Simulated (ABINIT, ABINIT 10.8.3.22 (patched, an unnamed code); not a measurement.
# CaF2 (Fluorite): one start, several treatments of the self-energy

Wanted: the gap of CaF2 (Fluorite) under several approximations, with cost.

Program: ABINIT 10.8.3.22 (patched build). Level of theory: LDA and many-body steps on it, plane waves. Results are calculated unless marked as measured.

### 1. The structure

The structure is cubic, space group Fm-3m (No. 225). The conventional cell has a = 5.462 Å, b = 5.462 Å, c = 5.462 Å, α = 90.00°, β = 90.00°, γ = 90.00°. Nearest to Ca lie 8 F at 2.37 Å. Nearest to F lie 4 Ca at 2.37 Å. Farther neighbours and most contacts between anions are not listed.

The cell and positions come from the Crystallography Open Database and are kept as given unless a step says otherwise.

### 2. Empty states on the mesh, 4×4×4 mesh, 84 bands

This step: ABINIT 10.8.3.22 (patched build); DFT, LDA, plane waves, norm-conserving pseudopotentials.

The sums over transitions need many empty states on a uniform mesh; this step solves for them.

run.abi

```
acell 3*1.0 Angstrom
rprim 
  0.000000000000 2.731000000000 2.731000000000
  2.731000000000 0.000000000000 2.731000000000
  2.731000000000 2.731000000000 -0.000000000000
ntypat 2
znucl 20 9
natom 3
typat 1 2 2
xred 
  0.000000000000 0.000000000000 0.000000000000
  0.250000000000 0.250000000000 0.250000000000
  0.750000000000 0.750000000000 0.750000000000
pp_dirpath "pseudos"
pseudos "Ca.upf, F.upf"
ecut 36
ngkpt 4 4 4
nshiftk 1
shiftk 0 0 0
kptopt 1
chksymbreak 0
iscf -2
irdden 1
istwfk *1
nband 84
nbdbuf 6
tolwfr 1e-09
nstep 60
prtvol 0
indata_prefix "in"
outdata_prefix "out"
tmpdata_prefix "tmp"
```

The run is started by

```bash
> abinit run.abi > log
```

Numbers of over 12 decimals in the logs are rounded to 6 here.

What it wrote:

```text
.Version 10.8.3.22 of ABINIT. v10.8.2 released Aug 2026.

 Symmetries : space group Fm -3 m (#225); Bravais cF (face-center cubic)
[... echo of the input left out ...]
== DATASET  1 ==================================================================
-   mpi_nproc: 1, omp_nthreads: -1 (-1 if OMP is not activated)

--- !DatasetInfo
iteration_state: {dtset: 1, }
dimensions: {natom: 3, nkpt: 8, mband: 84, nsppol: 1, nspinor: 1, nspden: 1, mpw: 2874, }
cutoff_energies: {ecut:  36.0, pawecutdg:  -1.0, }
[...]
2.26670    2.27316    2.27316    2.57127    2.57127    2.57127    2.59165    2.59165
   2.59165    2.70630    2.70630    2.72428    2.84732    2.84732    2.84732    2.91800
   2.99421    2.99421    2.99421    3.14889
 prteigrs : prtvol=0 or 1, do not print more k-points.

== END DATASET(S) ==============================================================
================================================================================

 -outvars: echo values of variables after computation  --------
            nband          84
             nkpt           8
          spgroup         225
 [... the other variables as echoed above ...]

 Calculation completed.
```

It took 39 s on 1 MPI rank of Arm Neoverse V2, shared host; peak memory 0.09 GiB.

This step gave:

```yaml
gap: 6.948 eV
k_of_the_valence_top: 0.5, 0.5, 0
k_of_the_conduction_bottom: 0, 0, 0
least_direct_gap: 7.206 eV
k_points_computed: 8
lowest_point_of_the_top_converged_band_above_the_valence_top: 73.3676 eV
```

On this mesh the gap is 6.948 eV.

The density comes from a self-consistent run that is not shown.

### 3. Screening, 4×4×4 mesh, 38 bands, screening to 114.3 eV

The RPA dielectric matrix is built and inverted for each q.

This step: RPA screening on LDA, plane waves, norm-conserving pseudopotentials.

Edit run.abi of step 2 so:

```diff
@@ -21,10 +21,11 @@
 chksymbreak 0
-iscf -2
-irdden 1
 istwfk *1
-nband 84
-nbdbuf 6
-tolwfr 1e-09
-nstep 60
-prtvol 0
+occopt 1
+irdwfk 1
+optdriver 3
+nband 38
+ecuteps 4.2
+inclvkb 2
+awtr 1
+symchi 1
 indata_prefix "in"
```

The run is started by

```bash
> abinit run.abi > log
```

What it wrote:

```text
.Version 10.8.3.22 of ABINIT. v10.8.2 released Aug 2026.

 Symmetries : space group Fm -3 m (#225); Bravais cF (face-center cubic)
[... echo of the input left out ...]
== DATASET  1 ==================================================================
-   mpi_nproc: 1, omp_nthreads: -1 (-1 if OMP is not activated)

--- !DatasetInfo
iteration_state: {dtset: 1, }
dimensions: {natom: 3, nkpt: 8, mband: 38, nsppol: 1, nspinor: 1, nspden: 1, mpw: 2874, }
cutoff_energies: {ecut:  36.0, pawecutdg:  -1.0, }
electrons: {nelect:   2.40000000E+01, charge:   0.00000000E+00, occopt:   1.00000000E+00, tsmear:   1.00000000E-02, }

 SCREENING: Calculation of the susceptibility and dielectric matrices

 Based on a program developped by R.W. Godby, V. Olevano, G. Onida, and L. Reining.
 Incorporated in ABINIT by V. Olevano, G.-M. Rignanese, and M. Torrent.
.Using double precision arithmetic ; gwpc =  8

[... cell and pseudopotentials left out ...]
--------------------------------------------------------------------------------

 ==== K-mesh for the wavefunctions ====
 Number of points in the irreducible wedge :     8
[... list of points left out ...]
 Together with 48 symmetry operations and time-reversal symmetry
 yields    64 points in the full Brillouin Zone.

 ==== Q-mesh for the screening function ====
 Number of points in the irreducible wedge :     8
[... list of points left out ...]
 Together with 48 symmetry operations and time-reversal symmetry
 yields    64 points in the full Brillouin Zone.

 setmesh: FFT mesh size selected  =    25x   25x   25
          total number of points  =        15625

 vcoul_init : cutoff-mode = AUXILIARY_FUNCTION
 q-points for optical limit:   1
     1)      0.000010    0.000020    0.000030

- screening: taking advantage of time-reversal symmetry
- Maximum band index for partially occupied states nbvw = 12
- Remaining bands to be divided among processors   nbcw = 26
- Number of bands treated by each node ~26

 Number of electrons calculated from density =   24.0000; Expected =   24.0000
 average of density, n =  0.087301
 r_s =    1.3984
 omega_plasma =   28.5013 [eV]

 calculating chi0 at frequencies [eV] :
  1    0.000000E+00    0.000000E+00
  2    0.000000E+00    2.850135E+01

--------------------------------------------------------------------------------
  q-point number  1        q = ( 0.000000, 0.000000, 0.000000) [r.l.u.]
--------------------------------------------------------------------------------
[... chi0 elements left out ...]
 For q-point:  0.000010 0.000020 0.000030
  dielectric constant =   2.2212
  dielectric constant without local fields =   2.3798

  Average fulfillment of the sum rule on Im[epsilon] for q-point    1 :     30.26  [%]
[... wings left out ...]
  q-point number  2        q = ( 0.250000, 0.000000, 0.000000) [r.l.u.]
--------------------------------------------------------------------------------
[... chi0 elements left out ...]
  Average fulfillment of the sum rule on Im[epsilon] for q-point    2 :     47.45  [%]

 [... 6 further q-points ...]
```

Run time: 14 s. Hardware: 1 MPI rank; peak memory 0.18 GiB.

This step gave:

```yaml
eps_infinity_with_local_fields_on_this_mesh_along_the_program_s_q_direction: 2.221
the_same_without_local_fields: 2.380
plasma_frequency: 28.50 eV
plane_waves_in_the_screening_matrix: 113
```

Local fields lower ε∞ by 7 %. On a Γ-centred mesh this coarse the value itself is usually too large, while a short band sum pulls it down.

### 4. G0W0, Godby-Needs plasmon pole

The self-energy is evaluated for the states that the input lists, and the levels follow from it, in one-shot runs by the linearised quasiparticle equation.

This step: G0W0 on LDA, plane waves, norm-conserving pseudopotentials.

Edit run.abi of step 3 so:

```diff
@@ -24,8 +24,17 @@
 irdwfk 1
-optdriver 3
+optdriver 4
 nband 38
+gwcalctyp 0
+ecutsigx 36
+symsigma 1
+nkptgw 2
+kptgw 
+  0.5000000000 0.5000000000 0.0000000000
+  0.0000000000 0.0000000000 0.0000000000
+bdgw 
+  10 14
+  10 15
 ecuteps 4.2
-inclvkb 2
-awtr 1
-symchi 1
+irdscr 1
+ppmodel 1
 indata_prefix "in"
```

The run is started by

```bash
> abinit run.abi > log
```

What it wrote:

```text
.Version 10.8.3.22 of ABINIT. v10.8.2 released Aug 2026.

 Symmetries : space group Fm -3 m (#225); Bravais cF (face-center cubic)
[... echo of the input left out ...]
== DATASET  1 ==================================================================
-   mpi_nproc: 1, omp_nthreads: -1 (-1 if OMP is not activated)

--- !DatasetInfo
iteration_state: {dtset: 1, }
dimensions: {natom: 3, nkpt: 8, mband: 38, nsppol: 1, nspinor: 1, nspden: 1, mpw: 2874, }
cutoff_energies: {ecut:  36.0, pawecutdg:  -1.0, }
electrons: {nelect:   2.40000000E+01, charge:   0.00000000E+00, occopt:   1.00000000E+00, tsmear:   1.00000000E-02, }

 SIGMA: Calculation of the GW corrections

 Based on a program developped by R.W. Godby, V. Olevano, G. Onida, and L. Reining.
 Incorporated in ABINIT by V. Olevano, G.-M. Rignanese, and M. Torrent.
.Using double precision arithmetic ; gwpc =  8

[... cell and pseudopotentials left out ...]
--------------------------------------------------------------------------------

 ==== K-mesh for the wavefunctions ====
 Number of points in the irreducible wedge :     8
[... list of points left out ...]
 Together with 48 symmetry operations and time-reversal symmetry
 yields    64 points in the full Brillouin Zone.

 ==== Q-mesh for screening function ====
 Number of points in the irreducible wedge :     8
[... list of points left out ...]
 Together with 48 symmetry operations and time-reversal symmetry
 yields    64 points in the full Brillouin Zone.

 vcoul_init : cutoff-mode = AUXILIARY_FUNCTION
 q-points for optical limit:   1
     1)      0.000010    0.000020    0.000030
 setmesh: FFT mesh size selected  =    40x   40x   40
          total number of points  =        64000

 Number of electrons calculated from density =   24.0000; Expected =   24.0000
 average of density, n =  0.087301
 r_s =    1.3984
 omega_plasma =   28.5013 [eV]

 === KS Band Gaps ===
  >>>> For spin  1
   Minimum direct gap =   7.2058 [eV], located at k-point      :   0.0000  0.0000  0.0000
   Fundamental gap    =   6.9483 [eV], Top of valence bands at :   0.5000  0.5000  0.0000
                                       Bottom of conduction at :   0.0000  0.0000  0.0000
 SIGMA fundamental parameters:
 PLASMON POLE MODEL  1
 number of plane-waves for SigmaX                 2741
 number of plane-waves for SigmaC and W            113
 number of plane-waves for wavefunctions          2741
 number of bands                                    38
 number of independent spin polarizations            1
 number of spinorial components                      1
 number of k-points in IBZ                           8
 number of q-points in IBZ                           8
 number of symmetry operations                      48
 number of k-points in BZ                           64
 number of q-points in BZ                           64
 number of frequencies for dSigma/dE                 9
 frequency step for dSigma/dE [eV]                0.25
 number of omega for Sigma on real axis              0
 max omega for Sigma on real axis  [eV]           0.00
 zcut for avoiding poles [eV]                     0.10

 EPSILON^-1 parameters (SCR file):
 dimension of the eps^-1 matrix on file            113
 dimension of the eps^-1 matrix used               113
 number of plane-waves for wavefunctions          2741
 number of bands                                    38
 number of q-points in IBZ                           8
 number of frequencies                               2
 number of real frequencies                          1
 number of imag frequencies                          1

 matrix elements of self-energy operator (all in [eV])

 Perturbative Calculation

--- !SelfEnergy_ee
iteration_state: {dtset: 1, }
kpoint     : [   0.500,    0.500,    0.000, ]
spin       : 1
KS_gap     :    7.900
QP_gap     :   12.824
Delta_QP_KS:    4.924
data: !SigmaeeData |
     Band     E0 <VxcDFT>   SigX SigC(E0)      Z dSigC/dE  Sig(E)    E-E0       E
       10   0.379 -22.250 -29.925   5.316   0.812  -0.231 -24.165  -1.915  -1.537
       11   0.379 -22.250 -29.925   5.316   0.812  -0.231 -24.165  -1.915  -1.537
       12   0.748 -22.832 -30.578   5.402   0.812  -0.231 -24.735  -1.903  -1.155
       13   8.648 -13.450  -7.309  -2.691   0.876  -0.142 -10.428   3.021  11.669
       14  10.204 -15.967  -8.353  -3.112   0.873  -0.145 -12.037   3.930  14.134

--- !SelfEnergy_ee
iteration_state: {dtset: 1, }
kpoint     : [   0.000,    0.000,    0.000, ]
spin       : 1
KS_gap     :    7.206
QP_gap     :   11.042
Delta_QP_KS:    3.836
data: !SigmaeeData |
     Band     E0 <VxcDFT>   SigX SigC(E0)      Z dSigC/dE  Sig(E)    E-E0       E
       10   0.490 -22.410 -30.152   5.339   0.812  -0.231 -24.362  -1.952  -1.462
       11   0.490 -22.410 -30.152   5.339   0.812  -0.231 -24.362  -1.952  -1.462
       12   0.490 -22.410 -30.152   5.339   0.812  -0.231 -24.362  -1.952  -1.462
       13   7.696 -10.137  -5.238  -2.783   0.890  -0.123  -8.253   1.884   9.580
       14   9.815 -14.791  -7.132  -3.185   0.875  -0.143 -10.879   3.913  13.727
       15   9.815 -14.791  -7.132  -3.185   0.875  -0.143 -10.879   3.913  13.727

== END DATASET(S) ==============================================================
================================================================================

 -outvars: echo values of variables after computation  --------
           etotal      0.0000000000E+00
            nband          38
             nkpt           8
          spgroup         225
 [... the other variables as echoed above ...]

 Calculation completed.
```

Wall time 5.2 s (1 MPI rank); peak memory 0.21 GiB.

Numbers from this step:

* G0W0 gap on the points computed: 10.73 eV
* starting gap on the mesh: 6.948 eV
* k of the valence top: 0.5, 0.5, 0
* k of the conduction bottom: 0, 0, 0
* Z at the valence top: 0.812
* Z at the conduction bottom: 0.89
* least direct G0W0 gap on the computed points: 11.04 eV

The gap on the mesh goes from 6.95 eV to 10.73 eV, a correction of +3.79 eV.

### 5. G0W0, Engel-Farid plasmon pole

Edit run.abi of step 4 so:

```diff
@@ -38,3 +38,3 @@
 irdscr 1
-ppmodel 1
+ppmodel 4
 indata_prefix "in"
```

The run is started by

```bash
> abinit run.abi > log
```

What it wrote:

```text
.Version 10.8.3.22 of ABINIT. v10.8.2 released Aug 2026.

 Symmetries : space group Fm -3 m (#225); Bravais cF (face-center cubic)
[... echo of the input left out ...]
== DATASET  1 ==================================================================
-   mpi_nproc: 1, omp_nthreads: -1 (-1 if OMP is not activated)

--- !DatasetInfo
iteration_state: {dtset: 1, }
dimensions: {natom: 3, nkpt: 8, mband: 38, nsppol: 1, nspinor: 1, nspden: 1, mpw: 2874, }
cutoff_energies: {ecut:  36.0, pawecutdg:  -1.0, }
electrons: {nelect:   2.40000000E+01, charge:   0.00000000E+00, occopt:   1.00000000E+00, tsmear:   1.00000000E-02, }

 SIGMA: Calculation of the GW corrections

 Based on a program developped by R.W. Godby, V. Olevano, G. Onida, and L. Reining.
 Incorporated in ABINIT by V. Olevano, G.-M. Rignanese, and M. Torrent.
.Using double precision arithmetic ; gwpc =  8

[... cell and pseudopotentials left out ...]
--------------------------------------------------------------------------------

 ==== K-mesh for the wavefunctions ====
 Number of points in the irreducible wedge :     8
[... list of points left out ...]
 Together with 48 symmetry operations and time-reversal symmetry
 yields    64 points in the full Brillouin Zone.

 ==== Q-mesh for screening function ====
 Number of points in the irreducible wedge :     8
[... list of points left out ...]
 Together with 48 symmetry operations and time-reversal symmetry
 yields    64 points in the full Brillouin Zone.

 vcoul_init : cutoff-mode = AUXILIARY_FUNCTION
 q-points for optical limit:   1
     1)      0.000010    0.000020    0.000030
 setmesh: FFT mesh size selected  =    40x   40x   40
          total number of points  =        64000

 Number of electrons calculated from density =   24.0000; Expected =   24.0000
[...]
number of omega for Sigma on real axis              0
 max omega for Sigma on real axis  [eV]           0.00
 zcut for avoiding poles [eV]                     0.10

 EPSILON^-1 parameters (SCR file):
 dimension of the eps^-1 matrix on file            113
 dimension of the eps^-1 matrix used               113
 number of plane-waves for wavefunctions          2741
 number of bands                                    38
 number of q-points in IBZ                           8
 number of frequencies                               2
 number of real frequencies                          1
 number of imag frequencies                          1

 matrix elements of self-energy operator (all in [eV])

 Perturbative Calculation

--- !SelfEnergy_ee
iteration_state: {dtset: 1, }
kpoint     : [   0.500,    0.500,    0.000, ]
spin       : 1
KS_gap     :    7.900
QP_gap     :   12.895
Delta_QP_KS:    4.995
data: !SigmaeeData |
     Band     E0 <VxcDFT>   SigX SigC(E0)      Z dSigC/dE  Sig(E)    E-E0       E
       10   0.379 -22.250 -29.925   5.336   0.832  -0.202 -24.196  -1.947  -1.568
       11   0.379 -22.250 -29.925   5.336   0.832  -0.202 -24.196  -1.947  -1.568
       12   0.748 -22.832 -30.578   5.437   0.832  -0.202 -24.752  -1.920  -1.172
[...]
--- !SelfEnergy_ee
iteration_state: {dtset: 1, }
kpoint     : [   0.000,    0.000,    0.000, ]
spin       : 1
KS_gap     :    7.206
QP_gap     :   11.029
Delta_QP_KS:    3.823
data: !SigmaeeData |
     Band     E0 <VxcDFT>   SigX SigC(E0)      Z dSigC/dE  Sig(E)    E-E0       E
[...]
14   9.815 -14.791  -7.132  -3.158   0.888  -0.127 -10.796   3.995  13.810
       15   9.815 -14.791  -7.132  -3.158   0.888  -0.127 -10.796   3.995  13.810

== END DATASET(S) ==============================================================
================================================================================

 -outvars: echo values of variables after computation  --------
           etotal      0.0000000000E+00
            nband          38
             nkpt           8
          spgroup         225
 [... the other variables as echoed above ...]

 Calculation completed.
```

Run time: 3.9 s. Hardware: 1 MPI rank; peak memory 0.22 GiB.

This step gave:

- G0W0 gap on the points computed: 10.71 eV
- starting gap on the mesh: 6.948 eV
- k of the valence top: 0.5, 0.5, 0
- k of the conduction bottom: 0, 0, 0
- Z at the valence top: 0.832
- Z at the conduction bottom: 0.904
- least direct G0W0 gap on the computed points: 11.03 eV

Against G0W0 in ABINIT (4×4×4 mesh, 38 bands, screening to 114.3 eV, Godby-Needs plasmon pole), the gap moves by −0.024 eV.

### 6. G0W0, von der Linden-Horsch plasmon pole

Edit run.abi of step 5 so:

```diff
@@ -38,3 +38,3 @@
 irdscr 1
-ppmodel 4
+ppmodel 3
 indata_prefix "in"
```

The run is started by

```bash
> abinit run.abi > log
```

What it wrote:

```text
.Version 10.8.3.22 of ABINIT. v10.8.2 released Aug 2026.

 Symmetries : space group Fm -3 m (#225); Bravais cF (face-center cubic)
[... echo of the input left out ...]
== DATASET  1 ==================================================================
-   mpi_nproc: 1, omp_nthreads: -1 (-1 if OMP is not activated)

--- !DatasetInfo
iteration_state: {dtset: 1, }
dimensions: {natom: 3, nkpt: 8, mband: 38, nsppol: 1, nspinor: 1, nspden: 1, mpw: 2874, }
cutoff_energies: {ecut:  36.0, pawecutdg:  -1.0, }
[...]
Band     E0 <VxcDFT>   SigX SigC(E0)      Z dSigC/dE  Sig(E)    E-E0       E
[...]
14   9.815 -14.791  -7.132  -3.221   0.928  -0.078 -10.674   4.117  13.932
       15   9.815 -14.791  -7.132  -3.221   0.928  -0.078 -10.674   4.117  13.932

== END DATASET(S) ==============================================================
================================================================================

 -outvars: echo values of variables after computation  --------
           etotal      0.0000000000E+00
            nband          38
             nkpt           8
          spgroup         225
 [... the other variables as echoed above ...]

 Calculation completed.
```

Wall time 3.9 s (1 MPI rank); peak memory 0.22 GiB.

This step gave:

* G0W0 gap on the points computed: 10.88 eV
* starting gap on the mesh: 6.948 eV
* k of the valence top: 0.5, 0.5, 0
* k of the conduction bottom: 0, 0, 0
* least direct G0W0 gap on the computed points: 11.21 eV

Against G0W0 in ABINIT (4×4×4 mesh, 38 bands, screening to 114.3 eV, Godby-Needs plasmon pole), the gap moves by +0.142 eV.

[end of part 1 of 2]

[Paths, hosts, dates, memory and timing lines, banners, echoed tables and standing remarks are left out of the program output.]

[Logs are printed without paths, hosts, clocks, repeated set-up lines and the standing remarks that a program may print on its own settings, such as how far it seeks lower states.]

[Runs of the session that timed out or met a known fault of the program may be left out.]

[Hosts, paths, dates, database ids (printed as entryN), source tags and the programs' standing remarks are cut or masked in the printed files.]

[G0W0 gaps are taken among the corrected bands and points alone; a level outside them can change the order at an edge.]

[Where the unnamed code stands beside ABINIT at settings called matched, ABINIT's density can come from a denser mesh and the files from another edition; pairs whose starting gaps differed by over 0.03 eV were left out, so agreement reads better than it is.]
